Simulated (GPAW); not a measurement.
# A GW run on LiBr (P6_3mc) in GPAW, with inputs changed

Aim: change inputs of a GW run on LiBr (P6_3mc) and see what moves.

Calculated with GPAW 26.7.0; LDA and many-body steps on it, plane waves.

## Step 1: Starting point

The structure is hexagonal, space group P6_3mc (No. 186). The conventional cell has a = 4.140 Å, b = 4.140 Å, c = 6.693 Å, α = 90.00°, β = 90.00°, γ = 120.00°. Nearest to Li lie 4 Br at 2.52 to 2.54 Å. Nearest to Br lie 4 Li at 2.52 to 2.54 Å. Farther neighbours and most contacts between anions are not listed.

Structure file:

```
Li Br
1.0
     4.13987    0.00000    0.00000
    -2.06994    3.58523    0.00000
     0.00000    0.00000    6.69329
Li Br
2 2
Direct
  0.66667 0.33333 0.87688
  0.33333 0.66667 0.37688
  0.66667 0.33333 0.49812
  0.33333 0.66667 0.99812
```

The cell and positions are those that the Materials Project relaxed with its own functionals (PBE, PBE+U or r2SCAN), kept fixed. This is not the form that LiBr usually takes at ambient conditions.

## Step 2: Base

This step: GPAW 26.7.0; G0W0 on LDA, plane waves, PAW.

G0W0 replaces the xc potential by the self-energy, built once from these orbitals. Only a window of levels is corrected, while the sums run over the empty bands that the input names.

The input, run.py:

```python
import json
import numpy as np
from gpaw.mpi import world
from gpaw.response.g0w0 import G0W0

gw = G0W0('full.gpw',
    filename='gw',
    kpts=[0],
    bands=(6, 10),
    ecut=39,
    nbands=54,
    integrate_gamma='WS',
    ppa=True)
gw.calculate()
res = {mode: {k: v for k, v in r.items() if k != 'sigma_eskwn'}
       for mode, r in gw.all_results.items()}

if world.rank == 0:
    with open('result.json', 'w') as f:
        json.dump(res, f, default=lambda x: x.tolist())
```

The run is started by

```sh
mpirun -n 4 gpaw python run.py
```

Numbers of over 12 decimals in the logs are rounded to 6 here.

The log of the run:

```text
Using integrator: PointIntegrator
FrequencyGridDescriptor(from 0.000+0.000j to 0.000+27.211j eV, 2 points)
Nonperiodic BCs:  [False False False]
Using integrator: PointIntegrator
FrequencyGridDescriptor(from 0.000+0.000j to 0.000+27.211j eV, 2 points)
Nonperiodic BCs:  [False False False]
  ___  _ _ _
 |   || | | |
 | | || | | |
 |__ ||_____|
 |___|

BZ k-points: Symmetries present (total): 6

  [... matrices ...]
18 k-points: 3 x 3 x 2 Monkhorst-Pack grid + [0.000000,0.000000,1/4]
6 k-points in the irreducible part of the Brillouin zone
       k-points in crystal coordinates                weights
   0:     0.00000000    0.00000000    0.00000000          1/18
   1:     0.00000000    0.00000000    0.50000000          1/18
   2:     0.33333333    0.00000000    0.00000000          6/18
   3:     0.33333333    0.00000000    0.50000000          6/18
   4:     0.33333333    0.33333333    0.00000000          2/18
   5:     0.33333333    0.33333333    0.50000000          2/18

Distributing spins, k-points and bands (1 x 1 x 4) over 4 processes
Number of blocks: 1

Quasi particle states:
k-points (IBZ indices): [0]
Band range: (6, 10)
  [... matrices ...]
Computational parameters:
Plane wave cut-off: 39 eV
Number of bands: 54
Coulomb cutoff: None
Broadening: 0.1 eV

fxc modes: GW
Kernel: RPA
Using Godby-Needs plasmon-pole approximation:
  Fitting energy: i*E0, E0 = 1.000 Hartree
Summing all q:

Calculating screened Coulomb potential
No Coulomb truncation
FrequencyGridDescriptor(from 0.000+0.000j to 0.000+27.211j eV, 2 points)
Removing empty qpoint cache files...

Calculating chi0 body with:
    Ground state adapter containing:
    Number of spins: 1
    Number of kpoints: 18
    Number of irreducible kpoints: 6
    Number of completely occupied states: 8
    Number of partially occupied states: 8
    Occupied states memory: 2.8125 M / cpu

    Linear response parametrization:
    q_c: [0.0, 0.0, 0.0]
    Number of frequency points: 2
    Planewave cutoff: 39.0
    Number of bands: 54
    Number of planewaves: 55
    Broadening (eta): 1e-06
    comm.size: 4
    kncomm.size: 4
    blockcomm.size: 1

    Memory estimate of potentially large arrays:
        chi0_wGG: 0.092316 M / cpu
Integrating chi0 body.

Symmetries of q_c:
    Direct symmetries (Uq -> q): 6
    Indirect symmetries (TUq -> q): 6
In total 12 allowed symmetries.

  [... matrices ...]
6 groups of equivalent kpoints. 66.666667% reduction.

Integral kind: response function
Integrating chi0 head and wings.

Symmetries of q_c:
    Direct symmetries (Uq -> q): 6
    Indirect symmetries (TUq -> q): 6
In total 12 allowed symmetries.

  [... matrices ...]
6 groups of equivalent kpoints. 66.666667% reduction.

Integral kind: response function wings

Calculating chi0 body with:
    Ground state adapter containing:
    Number of spins: 1
    Number of kpoints: 18
    Number of irreducible kpoints: 6
    Number of completely occupied states: 8
    Number of partially occupied states: 8
    Occupied states memory: 2.8125 M / cpu

    Linear response parametrization:
[... the further q-points ...]

Results:
f:      Occupation numbers
eps:     KS-eigenvalues [eV]
vxc:     KS vxc [eV]
exx:     Exact exchange [eV]
sigma:   Self-energies [eV]
dsigma:  Self-energy derivatives
Z:       Renormalization factors
qp:      QP-energies [eV]

k-point 0 (0): (0.000, 0.000, 0.000)                GW
band       f     eps     vxc     exx   sigma  dsigma       Z      qp
                                                                   GW
   6   1.000  -1.019 -16.290 -19.859   2.334  -0.208   0.828  -2.041
   7   1.000  -0.978 -16.320 -19.825   2.307  -0.208   0.828  -1.970
   8   0.000   3.654  -9.031  -4.773  -2.823  -0.166   0.858   4.885
   9   0.000   5.687  -9.070  -4.486  -2.886  -0.172   0.854   7.135
```

Elapsed: 6.3 s, on 4 MPI ranks of Arm Neoverse V2, shared host; peak memory 1.1 GiB.

Numbers from this step:

```yaml
g0w0_gap_on_the_points_computed: 6.855 eV
least_direct_g0w0_gap_on_the_computed_points: 6.855 eV
z_at_the_valence_top: 0.8280
z_at_the_conduction_bottom: 0.8580
starting_gap_on_the_mesh: 4.632 eV
k_of_the_valence_top: 0, 0, 0
k_of_the_conduction_bottom: 0, 0, 0
```

The gap on the mesh goes from 4.63 eV to 6.86 eV, a correction of +2.22 eV.

## Step 3: Fewer bands

Changes to run.py since step 2:

```diff
@@ -9,4 +9,4 @@
     bands=(6, 10),
-    ecut=39,
-    nbands=54,
+    ecut=52,
+    nbands=12,
     integrate_gamma='WS',
```

The run is started by

```sh
mpirun -n 4 gpaw python run.py
```

The log of the run:

```text
Using integrator: PointIntegrator
FrequencyGridDescriptor(from 0.000+0.000j to 0.000+27.211j eV, 2 points)
Nonperiodic BCs:  [False False False]
Using integrator: PointIntegrator
FrequencyGridDescriptor(from 0.000+0.000j to 0.000+27.211j eV, 2 points)
Nonperiodic BCs:  [False False False]
  ___  _ _ _
 |   || | | |
 | | || | | |
 |__ ||_____|
 |___|

BZ k-points: Symmetries present (total): 6

  [... matrices ...]
18 k-points: 3 x 3 x 2 Monkhorst-Pack grid + [0.000000,0.000000,1/4]
6 k-points in the irreducible part of the Brillouin zone
       k-points in crystal coordinates                weights
   0:     0.00000000    0.00000000    0.00000000          1/18
   1:     0.00000000    0.00000000    0.50000000          1/18
   2:     0.33333333    0.00000000    0.00000000          6/18
   3:     0.33333333    0.00000000    0.50000000          6/18
   4:     0.33333333    0.33333333    0.00000000          2/18
   5:     0.33333333    0.33333333    0.50000000          2/18

Distributing spins, k-points and bands (1 x 1 x 4) over 4 processes
Number of blocks: 1

Quasi particle states:
k-points (IBZ indices): [0]
Band range: (6, 10)
  [... matrices ...]
Computational parameters:
Plane wave cut-off: 52 eV
Number of bands: 12
Coulomb cutoff: None
Broadening: 0.1 eV

fxc modes: GW
Kernel: RPA
Using Godby-Needs plasmon-pole approximation:
  Fitting energy: i*E0, E0 = 1.000 Hartree
Summing all q:

Calculating screened Coulomb potential
No Coulomb truncation
FrequencyGridDescriptor(from 0.000+0.000j to 0.000+27.211j eV, 2 points)
Removing empty qpoint cache files...

Calculating chi0 body with:
    Ground state adapter containing:
    Number of spins: 1
    Number of kpoints: 18
    Number of irreducible kpoints: 6
    Number of completely occupied states: 8
    Number of partially occupied states: 8
    Occupied states memory: 2.8125 M / cpu

    Linear response parametrization:
    q_c: [0.0, 0.0, 0.0]
    Number of frequency points: 2
    Planewave cutoff: 52.0
    Number of bands: 12
    Number of planewaves: 97
    Broadening (eta): 1e-06
    comm.size: 4
    kncomm.size: 4
    blockcomm.size: 1

    Memory estimate of potentially large arrays:
        chi0_wGG: 0.287140 M / cpu
Integrating chi0 body.

Symmetries of q_c:
    Direct symmetries (Uq -> q): 6
    Indirect symmetries (TUq -> q): 6
In total 12 allowed symmetries.

  [... matrices ...]
6 groups of equivalent kpoints. 66.666667% reduction.

Integral kind: response function
Integrating chi0 head and wings.

Symmetries of q_c:
    Direct symmetries (Uq -> q): 6
    Indirect symmetries (TUq -> q): 6
In total 12 allowed symmetries.

  [... matrices ...]
6 groups of equivalent kpoints. 66.666667% reduction.

Integral kind: response function wings

Calculating chi0 body with:
    Ground state adapter containing:
    Number of spins: 1
    Number of kpoints: 18
    Number of irreducible kpoints: 6
    Number of completely occupied states: 8
    Number of partially occupied states: 8
    Occupied states memory: 2.8125 M / cpu

    Linear response parametrization:
[... the further q-points ...]

Results:
f:      Occupation numbers
eps:     KS-eigenvalues [eV]
vxc:     KS vxc [eV]
exx:     Exact exchange [eV]
sigma:   Self-energies [eV]
dsigma:  Self-energy derivatives
Z:       Renormalization factors
qp:      QP-energies [eV]

k-point 0 (0): (0.000, 0.000, 0.000)                GW
band       f     eps     vxc     exx   sigma  dsigma       Z      qp
                                                                   GW
   6   1.000  -1.019 -16.290 -19.859   2.240  -0.181   0.846  -2.144
   7   1.000  -0.978 -16.320 -19.825   2.223  -0.181   0.847  -2.063
   8   0.000   3.654  -9.031  -4.773  -1.375  -0.136   0.880   6.192
   9   0.000   5.687  -9.070  -4.486  -1.113  -0.116   0.896   8.795
```

Wall time 4.2 s (4 MPI ranks); peak memory 1 GiB.

Numbers from this step:

* G0W0 gap on the points computed: 8.255 eV
* least direct G0W0 gap on the computed points: 8.255 eV
* Z at the valence top: 0.8465
* Z at the conduction bottom: 0.8804
* starting gap on the mesh: 4.632 eV
* k of the valence top: 0, 0, 0
* k of the conduction bottom: 0, 0, 0

## Step 4: Point off the mesh

Changes to run.py since step 3:

```diff
@@ -7,6 +7,6 @@
     filename='gw',
-    kpts=[0],
+    kpts=[[0.137, 0.291, 0]],
     bands=(6, 10),
     ecut=52,
-    nbands=12,
+    nbands=84,
     integrate_gamma='WS',
```

The run is started by

```sh
mpirun -n 4 gpaw python run.py
```

The log of the run:

```text

--- the script ended with ---
ValueError: Could not find k-point: [0.137, 0.291, 0]
```

It took 12 s on 4 MPI ranks; peak memory 0.58 GiB.

The run stopped with an error after 12 s.

The program's words: ValueError: Could not find k-point: [0.137, 0.291, 0]

The fault put into this input: point off the mesh.

## Step 5: Side by side

Times are wall times on 4 MPI ranks of Arm Neoverse V2, shared host, good to a factor of about two.

```csv
run,mesh,bands,screening cutoff (eV),DFT gap (eV),gap on the mesh (eV),direct (eV),time
base,3×3×2,54,39,4.632,6.855,6.855,6.3 s
fewer bands,3×3×2,12,52,4.632,8.255,8.255,4.2 s
```

## Step 6: Summary of results

- base: 6.855 eV
- fewer bands: 8.255 eV
- known limits: not at the basis limit; no spin-orbit coupling; coarse k mesh

**Reading.** Fewer bands: +1.400 eV against base (keys changed: ecut_chi and nbands; the shift is their joint effect). Bands and cutoff are finite, so the gap is not at the basis limit. The miss can reach some tenths of an eV and take either sign; the mesh is an error of its own. These stock PAW sets were not made for GW; the filled d or f shell of Br lies in the frozen core, which bears on start and correction. In the G0W0 runs levels were corrected at 1 k point alone, so a gap called «on the mesh» is the least over those, and an edge elsewhere would be missed. The 3×3×2 mesh is coarse for this cell, which bears on the long-range parts of exchange and screening. The many-body steps are scalar-relativistic: spin-orbit coupling is not in them.

[Paths, hosts, dates, memory and timing lines, banners, echoed tables and standing remarks are left out of the program output.]

[Logs are printed without paths, hosts, clocks, repeated set-up lines and the standing remarks that a program may print on its own settings, such as how far it seeks lower states.]

[Runs of the session that timed out or met a known fault of the program may be left out.]

[Hosts, paths, dates, database ids (printed as entryN), source tags and the programs' standing remarks are cut or masked in the printed files.]
